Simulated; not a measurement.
# V_Ca-P_O in CaO (Fm-3m), charge −2

How does the lattice of CaO (Fm-3m) respond to V_Ca-P_O at charge −2, and which states lie at the filling edge? The model is a cell of 32 host atoms with 1 site emptied and P put on another atom's site.

Method: plane-wave PAW DFT, PBEsol; relaxation and single points of a defect supercell at fixed charge in a uniform background.

## Step 1: Starting point

The cell holds 31 atoms: 15 Ca, 15 O and 1 P. Cell: a = 8.257 Å, b = 8.257 Å, c = 8.257 Å, α = 109.5°, β = 109.5°, γ = 109.5°. It derives from CaO (space group Fm-3m). Nearest the centre at fractional (0.125, 0.375, 0.250): P17 at 1.19 Å, O26 at 2.66 Å, O18 at 2.66 Å, Ca13 at 2.66 Å, Ca1 at 2.66 Å, Ca3 at 2.66 Å, Ca6 at 2.66 Å, O23 at 2.66 Å. The cell carries charge −2.

The host's dielectric constants go in as inputs: 3.86 for the electrons alone, 15.74 with the ions, computed on the host (DFPT, PBEsol).

The cell's shortest repeat is 8.3 Å.

Spin is on, and the cell's moment is fixed at 1 μB.

## Step 2: Relaxation, PBEsol

Random displacements of about 0.05 Å break the site symmetry at the start, so that the relaxation can reach a distorted minimum if there is one. Forces are taken at one point at (¼, ¼, ¼). The cell holds 2 electrons more than the neutral one, with a uniform background that keeps it neutral on the whole. The electron count is odd, so at least one spin is unpaired; this run locks the moment at 1 μB.

The input, qm2_M1.relax/input.yaml:

```yaml
crystal:
  lattice:
    - [-4.76713815, 4.76713815, 4.76713815]
    - [4.76713815, -4.76713815, 4.76713815]
    - [4.76713815, 4.76713815, -4.76713815]
  atoms:
    - { symbol: Ca, position: [0.0, 0.0, 0.0] }
    - { symbol: Ca, position: [0.0, 0.25, 0.75] }
    - { symbol: Ca, position: [0.0, 0.5, 0.5] }
    - { symbol: Ca, position: [0.0, 0.75, 0.25] }
    - { symbol: Ca, position: [0.25, 0.0, 0.75] }
    - { symbol: Ca, position: [0.25, 0.25, 0.5] }
    - { symbol: Ca, position: [0.25, 0.5, 0.25] }
    - { symbol: Ca, position: [0.25, 0.75, 0.0] }
    - { symbol: Ca, position: [0.5, 0.0, 0.5] }
    - { symbol: Ca, position: [0.5, 0.25, 0.25] }
    - { symbol: Ca, position: [0.5, 0.5, 0.0] }
    - { symbol: Ca, position: [0.5, 0.75, 0.75] }
    - { symbol: Ca, position: [0.75, 0.0, 0.25] }
    - { symbol: Ca, position: [0.75, 0.25, 0.0] }
    - { symbol: Ca, position: [0.75, 0.5, 0.75] }
    - { symbol: Ca, position: [0.75, 0.75, 0.5] }
    - { symbol: O, position: [0.0, 0.0, 0.5] }
    - { symbol: O, position: [0.0, 0.25, 0.25] }
    - { symbol: O, position: [0.0, 0.5, 0.0] }
    - { symbol: O, position: [0.0, 0.75, 0.75] }
    - { symbol: O, position: [0.25, 0.0, 0.25] }
    - { symbol: O, position: [0.25, 0.25, 0.0] }
    - { symbol: O, position: [0.25, 0.5, 0.75] }
    - { symbol: O, position: [0.25, 0.75, 0.5] }
    - { symbol: O, position: [0.5, 0.0, 0.0] }
    - { symbol: O, position: [0.5, 0.25, 0.75] }
    - { symbol: O, position: [0.5, 0.5, 0.5] }
    - { symbol: O, position: [0.5, 0.75, 0.25] }
    - { symbol: O, position: [0.75, 0.0, 0.75] }
    - { symbol: O, position: [0.75, 0.25, 0.5] }
    - { symbol: O, position: [0.75, 0.5, 0.25] }
    - { symbol: O, position: [0.75, 0.75, 0.0] }
  supercell: [1, 1, 1]
  defects: [{ vacancy: 6 }, { substitution: { at: 17, symbol: P } }]
total_charge: -2
basis:
  ecutwfc: 420
  xc_grid: 2
hamiltonian:
  xc: pbesol
kpoints:
  mp_grid: { grid: [1, 1, 1], shift: [0.25, 0.25, 0.25] }
magnetization:
  spin_polarized: true
  initial_magnetization: 1
  spin_locking: { lock_magnetization: hard }
scf:
  occupations: { method: fixed }
  max_iter: 60
output:
  forces: true
  charged_corrections:
    epsilon: 3.86
    static_epsilon: 15.74
    defect_position: [0.125, 0.375, 0.25]
relax:
  f_tol: 0.02
  max_steps: 80
  random_displacement: { amplitude: 0.05, seed: 8866 }
checkpoint:
  write: "../qm2_M1.relax.run"
  compress: false
  write_wavefunctions: true
  write_every: 100000
```

On the command line:

```
dft run input.yaml --threads 2 --pin off --max-ram 3768MiB --backend cpu --events-out ev --progress --plain --runs-dir out
```

Numbers of over 12 decimals in the logs are rounded to 6 here.

Log:

```text
[... repeated set-up lines and file paths are left out, and long positions are rounded to six places ...]
Engine: dft, aarch64-unknown-linux-gnu
Pseudopotentials: kind: paw
Pseudopotential: Ca, paw, valence charge 10, recommended cutoff 420 eV (normal), Ca.paw
Pseudopotential: O, paw, valence charge 6, recommended cutoff 420 eV (normal), O.paw
Pseudopotential: P, paw, valence charge 5, recommended cutoff 420 eV (normal), P.paw
Functional definition: PBEsol
  exchange = pbesol_x
  correlation = pbesol_c
Crystal: 31 atoms, lattice volume = 433.344 Å³
Basis set: ecut = 420 eV, 8391 PW (Γ), exchange–correlation on 120×120×120 points (8 copies of the dense FFT grid, shifted against one another)
Bands: 155, of which v1, the nominal top of the filled ones, is band 124 counted from 1 (123 counted from 0)
Symmetry: 1 space group operations
k-points: 1
Non-local potential: Ca, projectors of the file, l = 0: 3, l = 1: 2, l = 2: 2
Non-local potential: O, projectors of the file, l = 0: 2, l = 1: 2, l = 2: 1
Non-local potential: P, projectors of the file, l = 0: 2, l = 1: 2, l = 2: 2
PAW form: soft (Blöchl's): semilocal exchange-correlation on the pseudo side does not see the compensation charge
PAW frozen core: Ca, regenerated for the run's functional, and the local potential with it (the file was generated under x = pbe(κ = 0.804, μ = 0.219515), c = pbe(β = 0.066725))
PAW frozen core: O, regenerated for the run's functional, and the local potential with it (the file was generated under x = pbe(κ = 0.804, μ = 0.219515), c = pbe(β = 0.066725))
PAW frozen core: P, regenerated for the run's functional, and the local potential with it (the file was generated under x = pbe(κ = 0.804, μ = 0.219515), c = pbe(β = 0.066725))
PAW one-centre angular grid: Ca, 110 points (default); XC on 64 Gauss nodes
PAW one-centre angular grid: O, 110 points (default); XC on 64 Gauss nodes
PAW one-centre angular grid: P, 110 points (default); XC on 64 Gauss nodes
Initial density: superposition of atomic densities (chi_scale 0.1, normalization cell, long waves kept (reshape's long-wave potential 0.22 eV rms))
Starting moments: Σ|m| = 1 μB on 31 of 31 sites
Initial wavefunctions: pseudopotential atomic-orbital guess
Functional: x = pbesol(κ = 0.804, μ = 0.123457), c = pbesol(β = 0.046)
SCF iter   1: F=—  HF=-36106.363016 eV  |F-HF|=—  |Δ(HF+E_count)|=         —  Δρ=7.34e-2 (↑6.85e-2 ↓7.34e-2)  dr2=1.06e2  dr2_m=1.83e-1  M=1.000 μB ∫|m|=1.045 μB  β_m=0.30  ethr=3.10e-3  ⟨swp⟩=7.0  Hψ=1130  notcnv=0  defer=56
preconditioner: auto → Resta (q_TF=auto, 2.484 Å⁻¹)  ε∞=3.5  [insulator: Δε(μ)=0.198 eV  Ē_g=16.542 eV  n_scr=134 (ndim 8)  ℏωp=26.3 eV  f_vac=0.001  ε∞_Penn≈3.5]
spin=Collinear: Resta preconditioning applied to the charge; magnetization (m = ρ↑ − ρ↓) channel mixes plain (no charge-response kernel on spin).
SCF iter   2: F=—  HF=-36087.370400 eV  |F-HF|=—  |Δ(HF+E_count)|=    1.90e1  Δρ=1.87e-2 (↑1.73e-2 ↓1.87e-2)  dr2=8.72e0  dr2_m=9.54e-2  M=1.000 μB ∫|m|=1.053 μB  β_m=0.32  ethr=3.10e-3  ⟨swp⟩=4.5  Hψ=768  notcnv=0  defer=56
SCF iter   3: F=—  HF=-36086.207347 eV  |F-HF|=—  |Δ(HF+E_count)|=    1.16e0  Δρ=1.19e-2 (↑1.11e-2 ↓1.19e-2)  dr2=3.06e0  dr2_m=4.02e-2  M=1.000 μB ∫|m|=1.071 μB  β_m=0.51  ethr=3.10e-3  ⟨swp⟩=2.5  Hψ=365  notcnv=0  defer=56
SCF iter   4: F=—  HF=-36086.011680 eV  |F-HF|=—  |Δ(HF+E_count)|=   1.96e-1  Δρ=8.88e-3 (↑7.06e-3 ↓8.88e-3)  dr2=1.10e0  dr2_m=1.26e-2  M=1.000 μB ∫|m|=1.085 μB  β_m=0.48  ethr=1.24e-3  ⟨swp⟩=5.0  Hψ=629  notcnv=0  defer=58
SCF iter   5: F=—  HF=-36085.918500 eV  |F-HF|=—  |Δ(HF+E_count)|=   9.32e-2  Δρ=2.67e-3 (↑2.33e-3 ↓2.67e-3)  dr2=9.63e-2  dr2_m=2.83e-3  M=1.000 μB ∫|m|=1.097 μB  β_m=0.56  ethr=4.44e-4  ⟨swp⟩=3.0  Hψ=452  notcnv=0  defer=58
SCF iter   6: F=—  HF=-36085.936827 eV  |F-HF|=—  |Δ(HF+E_count)|=   1.83e-2  Δρ=1.09e-3 (↑1.09e-3 ↓1.05e-3)  dr2=1.79e-2  dr2_m=2.76e-4  M=1.000 μB ∫|m|=1.096 μB  β_m=0.58  ethr=3.90e-5  ⟨swp⟩=3.5  Hψ=377  notcnv=0  defer=59
SCF iter   7: F=—  HF=-36085.940750 eV  |F-HF|=—  |Δ(HF+E_count)|=   3.92e-3  Δρ=4.13e-4 (↑3.85e-4 ↓4.13e-4)  dr2=2.64e-3  dr2_m=2.68e-5  M=1.000 μB ∫|m|=1.095 μB  β_m=0.62  ethr=7.24e-6  ⟨swp⟩=3.5  Hψ=400  notcnv=0  defer=59
SCF iter   8: F=—  HF=-36085.942453 eV  |F-HF|=—  |Δ(HF+E_count)|=   1.70e-3  Δρ=1.78e-4 (↑1.64e-4 ↓1.78e-4)  dr2=4.88e-4  dr2_m=5.87e-6  M=1.000 μB ∫|m|=1.093 μB  β_m=0.70  ethr=1.07e-6  ⟨swp⟩=2.5  Hψ=432  notcnv=0  defer=59
SCF iter   9: F=—  HF=-36085.942774 eV  |F-HF|=—  |Δ(HF+E_count)|=   3.21e-4  Δρ=1.63e-4 (↑1.22e-4 ↓1.63e-4)  dr2=3.58e-4  dr2_m=4.26e-6  M=1.000 μB ∫|m|=1.092 μB  β_m=0.57  ethr=1.98e-7  ⟨swp⟩=3.0  Hψ=380  notcnv=0  defer=59
SCF iter  10: F=—  HF=-36085.942766 eV  |F-HF|=—  |Δ(HF+E_count)|=   8.29e-6  Δρ=2.93e-5 (↑2.58e-5 ↓2.93e-5)  dr2=2.13e-5  dr2_m=4.26e-7  M=1.000 μB ∫|m|=1.092 μB  β_m=0.79  ethr=1.45e-7  ⟨swp⟩=2.0  Hψ=365  notcnv=0  defer=59
SCF iter  11: F=—  HF=-36085.942792 eV  |F-HF|=—  |Δ(HF+E_count)|=   2.62e-5  Δρ=2.22e-5 (↑1.99e-5 ↓2.22e-5)  dr2=8.50e-6  dr2_m=5.13e-8  M=1.000 μB ∫|m|=1.092 μB  β_m=0.71  ethr=4.05e-9  ⟨swp⟩=4.5  Hψ=860  notcnv=0
SCF iter  12: F=-36085.942792 eV  HF=-36085.942794 eV  |F-HF|=1.70e-6  |Δ(HF+E_count)|=   1.63e-6  Δρ=1.44e-5 (↑1.36e-5 ↓1.44e-5)  dr2=2.98e-6  dr2_m=6.28e-9  M=1.000 μB ∫|m|=1.092 μB  ethr=3.44e-9  ⟨swp⟩=4.0  Hψ=727  notcnv=0
SCF 1 converged in 12 iterations: F = -36085.942792 eV  dr2 = 2.98e-6
  greatest PAW one-centre occupation: 0.996 electrons in one spin orbital (limit 2), on the Ca atom at site 12 (counted from 0), in its partial waves of l = 0
relax step   1: F+E_penalty+E_count = -36085.94279185 eV  Δ(F+E_penalty+E_count) = +0.000e0 eV  max|allowed force component| = 3.817e0 eV/Å  Δτ_max = 0.0000 Å  (12 SCF iters, dr2 threshold 1.00e-5 eV, accepted)
[... the SCF cycles and remarks between the steps are left out from here to the last step ...]
relax step   2: F+E_penalty+E_count = -36088.28254340 eV  Δ(F+E_penalty+E_count) = -2.340e0 eV  max|allowed force component| = 9.744e-1 eV/Å  Δτ_max = 0.1933 Å  (7 SCF iters, dr2 threshold 1.00e-4 eV, accepted)
relax step   3: F+E_penalty+E_count = -36088.62381014 eV  Δ(F+E_penalty+E_count) = -3.413e-1 eV  max|allowed force component| = 5.129e-1 eV/Å  Δτ_max = 0.1689 Å  (7 SCF iters, dr2 threshold 5.93e-5 eV, accepted)
relax step   4: F+E_penalty+E_count = -36088.66338973 eV  Δ(F+E_penalty+E_count) = -3.958e-2 eV  max|allowed force component| = 6.422e-2 eV/Å  Δτ_max = 0.1561 Å  (7 SCF iters, dr2 threshold 1.72e-5 eV, accepted)
[...]
SCF iter   5: F=—  HF=-36088.664535 eV  |F-HF|=—  |Δ(HF+E_count)|=   1.79e-7  Δρ=6.58e-6 (↑5.87e-6 ↓6.58e-6)  dr2=5.83e-7  dr2_m=3.52e-9  M=1.000 μB ∫|m|=1.100 μB  β_m=0.58  ethr=9.05e-10  ⟨swp⟩=2.5  Hψ=387  notcnv=0  defer=53
iter 6 did not close the SCF: its close was put off for a magnetic moment that had not settled (scf_convergence_deferred on its scf_iter line)
SCF iter   6: F=-36088.664535 eV  HF=-36088.664535 eV  |F-HF|=7.44e-9  |Δ(HF+E_count)|=   7.95e-8  Δρ=1.94e-6 (↑1.94e-6 ↓1.82e-6)  dr2=4.16e-8  dr2_m=1.15e-9  M=1.000 μB ∫|m|=1.100 μB  β_m=0.71  ethr=4.05e-11  ⟨swp⟩=2.0  Hψ=953  notcnv=0
SCF iter   7: F=-36088.664535 eV  HF=-36088.664535 eV  |F-HF|=1.25e-9  |Δ(HF+E_count)|=   1.77e-8  Δρ=4.31e-7 (↑4.20e-7 ↓4.31e-7)  dr2=2.08e-9  dr2_m=5.48e-11  M=1.000 μB ∫|m|=1.100 μB  ethr=1.68e-11  ⟨swp⟩=1.5  Hψ=699  notcnv=0
SCF 5 converged in 7 iterations: F = -36088.664535 eV  dr2 = 2.08e-9
relax step   5: F+E_penalty+E_count = -36088.66453474 eV  Δ(F+E_penalty+E_count) = -1.145e-3 eV  max|allowed force component| = 9.107e-3 eV/Å  Δτ_max = 0.0049 Å  (7 SCF iters, accepted)
NSCF: frozen V_eff on 1 k-points
the band table was solved once a step of the walk had ended and its energy, with any forces and stress, was formed, with the checks that follow a solve (1546 applications of the Hamiltonian). They found nothing against the state; [...]
SCF converged after 7 iterations
Stability checked in part: among states of this total moment the steps that led to this state did not find it unstable. No probe was made; neither looks for a lower state of another moment (fixed_total_moment; see scf.lower_state_search)
Magnetization: 1.0000 μB (124.0000 up, 123.0000 down)
Absolute magnetization: 1.1058 μB (∫|ρ↑−ρ↓|, with the PAW one-centre terms)
Spin contamination: 0.0032 ħ² per cell (⟨S²⟩ above its minimum at these occupations)
Per-site moments (μB) at R_I (Å): [(0.000539719, 0.913251), (-0.000535246, 0.960771), (0.000538936, 0.913261), [... 28 left out ...]
Free energy (F): -36088.664535 eV
Harris-Foulkes:  -36088.664535 eV  (|F-HF|=1.25e-9)
Internal energy: -36088.664535 eV  (E = F + TS)
E sigma→0 (E₀):  -36088.664535 eV
Fermi energy:    8.661023 (↑ 8.503702, ↓ 8.661023) eV
--- Per-component energies (eV) ---
  E_band       = -1521.519993
  E_kinetic    = 6944.201145
  E_local      = -14322.773431  (includes V_loc(G=0)·N_el)
  E_nonlocal   = 1735.318327
  E_hartree    = 4862.513568
  E_xc         = -3242.115077
  E_vxc        = -4085.784293  (∫ρ·V_xc dr)
  E_paw        = -15393.463442  (= ΣΔE_a)
  E_vpaw       = -1517.544358  (= ΣTr[D̂ρ^β])
  E_aug_tail   = 0.036329  (compensation charges beyond the density's cutoff)
  E_ewald      = -16674.739285
  E_core_change = 2.357329  (= ΣΔE_core)
  E_smearing   = -0.000000  (= −TS)
  E_closure    = 0.000000  (closes the sum)
  E_deformation_potential = -37.981993  (in the stress; not in F)
  Σ components = -36088.664535   (vs F -36088.664535, Δ=0.00e0)
--- Forces (eV/Å), atoms counted from 1 ---
  atom   1  Ca     0.00895522     0.00028976    -0.00084273
  atom   2  Ca     0.00007875     0.00037189    -0.00097278
  atom   3  Ca    -0.00903360     0.00007107    -0.00033164
  atom   4  Ca    -0.00068189     0.00061030    -0.00111124
  atom   5  Ca    -0.00020933    -0.00007554     0.00102885
  atom   6  Ca    -0.00034767    -0.00910735    -0.00103447
  atom   7  Ca    -0.00020648     0.00051422     0.00002144
  atom   8  Ca    -0.00111113     0.00034267     0.00058524
  atom   9  Ca     0.00037966    -0.00092650    -0.00120338
  atom  10  Ca    -0.00025757     0.00012143     0.00028996
  atom  11  Ca    -0.00060655    -0.00044446    -0.00116480
  atom  12  Ca    -0.00014190     0.00037283    -0.00053437
  atom  13  Ca    -0.00047724     0.00866442    -0.00049106
  atom  14  Ca    -0.00015651     0.00002830     0.00061976
  atom  15  Ca    -0.00055429    -0.00026302    -0.00015448
  atom  16  O      0.00025019     0.00181514    -0.00067812
  atom  17  P      0.00001642     0.00003384    -0.00105265
  atom  18  O      0.00030576    -0.00121376     0.00288912
  atom  19  O     -0.00015560    -0.00004640     0.00206420
  atom  20  O     -0.00320799     0.00337409    -0.00038580
  atom  21  O     -0.00099249     0.00028511     0.00274289
  atom  22  O      0.00380649     0.00343360    -0.00045467
  atom  23  O      0.00145085    -0.00032388     0.00253029
  atom  24  O     -0.00008617    -0.00193509    -0.00098521
  atom  25  O      0.00088248    -0.00038667     0.00209513
  atom  26  O      0.00021836     0.00135937     0.00342974
  atom  27  O      0.00075129    -0.00023083    -0.00365867
  atom  28  O     -0.00279394    -0.00364773    -0.00062389
  atom  29  O      0.00204209     0.00011953    -0.00124812
  atom  30  O      0.00375867    -0.00317322    -0.00050919
  atom  31  O     -0.00187710    -0.00003182    -0.00082831
  max |Σ_I F_I| component: 3.11e-5 eV/Å
--- Charged-cell corrections in eV (Makov–Payne, q = -2.000 e, ε = 15.740) ---
  F (periodic)     = -36088.664535  (uncorrected; the corrections below are reported, never added to it)
  E_corr1          = +0.698392  (monopole, q²α_M/2εL)
  F Makov-Payne    = -36087.966143  (F + E_corr1; no measured alignment; for a localised charge, not one spread in a band: unchecked)
  no potential alignment in this run, which stands beside a crystal: run the host's input off dft write-host-input, and read the two finished runs by dft place-levels (neither reads a slab, a wire or a sheet, whose cell leaves a vacuum)
--- Band table (eV) ---
  k-point 0 ↑: bands = ["-29.9832", "-29.9748", "-29.9748", "-29.9692", [... 147 left out ...] "15.0122", "15.0842", "15.1205", "15.2718"]
  k-point 0 ↓: bands = ["-29.9835", "-29.9754", "-29.9754", "-29.9696", [... 147 left out ...] "15.0333", "15.0881", "15.1238", "15.2811"]
--- Relaxed structure (5 steps of the walk, 5 accepted, 0 SCFs on fresh bases) ---
  F+E_penalty+E_count = -36088.66453474 eV   max|allowed force component| = 9.107e-3 eV/Å
  atoms:
    - { symbol: Ca, position: [-0.002571, -0.019435, -0.019041] }
    - { symbol: Ca, position: [0.001148, 0.252077, 0.763063] }
    - { symbol: Ca, position: [-0.002575, 0.516143, 0.516551] }
    - { symbol: Ca, position: [0.001147, 0.737780, 0.248758] }
    - { symbol: Ca, position: [0.246701, -0.002378, 0.748757] }
    - { symbol: Ca, position: [0.265230, 0.248361, 0.516559] }
    - { symbol: Ca, position: [0.251358, 0.743475, 0.007569] }
    - { symbol: Ca, position: [0.492539, -0.015337, 0.489953] }
    - { symbol: Ca, position: [0.486856, 0.252075, 0.248764] }
    - { symbol: Ca, position: [0.492542, 0.502287, 0.007574] }
    - { symbol: Ca, position: [0.486852, 0.737775, 0.734459] }
    - { symbol: Ca, position: [0.749816, 0.000746, 0.248755] }
    - { symbol: Ca, position: [0.729637, 0.248360, -0.019024] }
    - { symbol: Ca, position: [0.746705, 0.497631, 0.748760] }
    - { symbol: Ca, position: [0.733737, 0.743480, 0.489946] }
    - { symbol: O, position: [-0.002517, -0.002349, 0.499500] }
    - { symbol: P, position: [0.046279, 0.297203, 0.248761] }
    - { symbol: O, position: [-0.019948, 0.499921, -0.020194] }
    - { symbol: O, position: [-0.003901, 0.747023, 0.748760] }
    - { symbol: O, position: [0.250283, -0.011127, 0.248754] }
    - { symbol: O, position: [0.248998, 0.230975, -0.020199] }
    - { symbol: O, position: [0.250283, 0.501203, 0.761083] }
    - { symbol: O, position: [0.249009, 0.768872, 0.517707] }
    - { symbol: O, position: [0.495994, -0.002334, -0.001987] }
    - { symbol: O, position: [0.496103, 0.246999, 0.748741] }
    - { symbol: O, position: [0.517936, 0.499911, 0.517702] }
    - { symbol: O, position: [0.516533, 0.767448, 0.248750] }
    - { symbol: O, position: [0.737961, -0.011129, 0.736422] }
    - { symbol: O, position: [0.746743, 0.248417, 0.499499] }
    - { symbol: O, position: [0.737949, 0.501203, 0.248748] }
    - { symbol: O, position: [0.746737, 0.746913, -0.001993] }
```

Wall time 1.9 min (2 threads of Arm Neoverse N1, shared host); peak memory 1 GiB; 3.8 min of CPU time.

Relaxation path:

```
step  energy less that of the first step (eV)  largest force component (eV/Å)
   1                                   0.0000                          3.8166
   2                                  -2.3398                          0.9745
   3                                  -2.6810                          0.5129
   4                                  -2.7206                          0.0642
   5                                  -2.7217                          0.0091
```

The atoms that moved most (Å, from the sites as typed, ahead of the random displacement, the mean shift of all atoms taken out):

```
atom      dx      dy      dz  length
 P17   0.000   0.000   0.459   0.459
 O21  -0.181   0.000   0.008   0.181
 O18   0.000  -0.181   0.008   0.181
 O26   0.000   0.181   0.008   0.181
 O23   0.181   0.000   0.008   0.181
 O27   0.000   0.000   0.175   0.175
 Ca6   0.000   0.170  -0.007   0.170
 Ca3   0.170   0.000  -0.007   0.170
```

The relaxed structure:

```xyz
31
Lattice="-4.7671 4.7671 4.7671 4.7671 -4.7671 4.7671 4.7671 4.7671 -4.7671" Properties=species:S:1:pos:R:3 pbc="T T T"
Ca   -0.1712   -0.0104   -0.0141
Ca    4.8338    2.4414   -2.4305
Ca    4.9353   -0.0103   -0.0142
Ca    4.6975   -2.3258    2.3367
Ca    2.3820    4.7568   -2.4047
Ca    2.3821    2.5429   -0.0141
Ca    2.3821   -2.3099    4.7064
Ca   -0.0854    4.7568   -0.0608
Ca    0.0667    2.3051    2.3367
Ca    0.0826   -0.0103    4.7064
Ca    4.6975    2.3051    2.3367
Ca   -2.3851    4.7568    2.3922
Ca   -2.3850    2.2036    4.7529
Ca    2.3821    4.7568    2.3625
Ca    2.3821    2.2892    4.7065
O     2.3820    2.3804   -2.4044
P     2.3821   -0.0103    0.4516
O     2.3820   -2.5746    2.3844
O     7.1492   -0.0103   -0.0269
O    -0.0603    2.4320   -0.0458
O    -0.1822   -0.0104    2.3844
O     4.8244    2.4320   -0.0457
O     4.9462   -0.0103    2.3844
O    -2.3851    2.3661    2.3628
O     2.3818    4.7569   -0.0269
O     2.3820    2.5539    2.3843
O     2.3820   -0.0103    4.9351
O    -0.0604    7.0816   -0.0457
O     0.0056    4.7568    2.3629
O     0.0572    2.3144    4.7214
O    -0.0087   -0.0103    7.1299
```

The largest force component ends at 0.0091 eV/Å, within the tolerance of 0.02 eV/Å. The energy fell by 2.72 eV, counted from the randomly displaced start.

Neighbours of the ideal centre at the end:

```
atom  distance (Å)
 P17         0.740
 Ca6         2.814
 O26         2.819
 Ca3         2.822
 Ca1         2.825
 O23         2.827
 O21         2.829
Ca13         2.833
 O18         2.837
```

(Part 1 of 2 ends here.)

[Logs are printed without paths, hosts, clocks, repeated set-up lines and the standing remarks that a program may print on its own settings, such as how far it seeks lower states.]

[Hosts, paths, dates, database ids (printed as entryN), source tags and the programs' standing remarks are cut or masked in the printed files.]

[A defect's name tells the site on which it was built; relaxed atoms can leave that site.]

[For some hosts the program warned that the k-mesh of the response run may be too coarse for force constants and the static dielectric constant; such warnings are not shown here.]
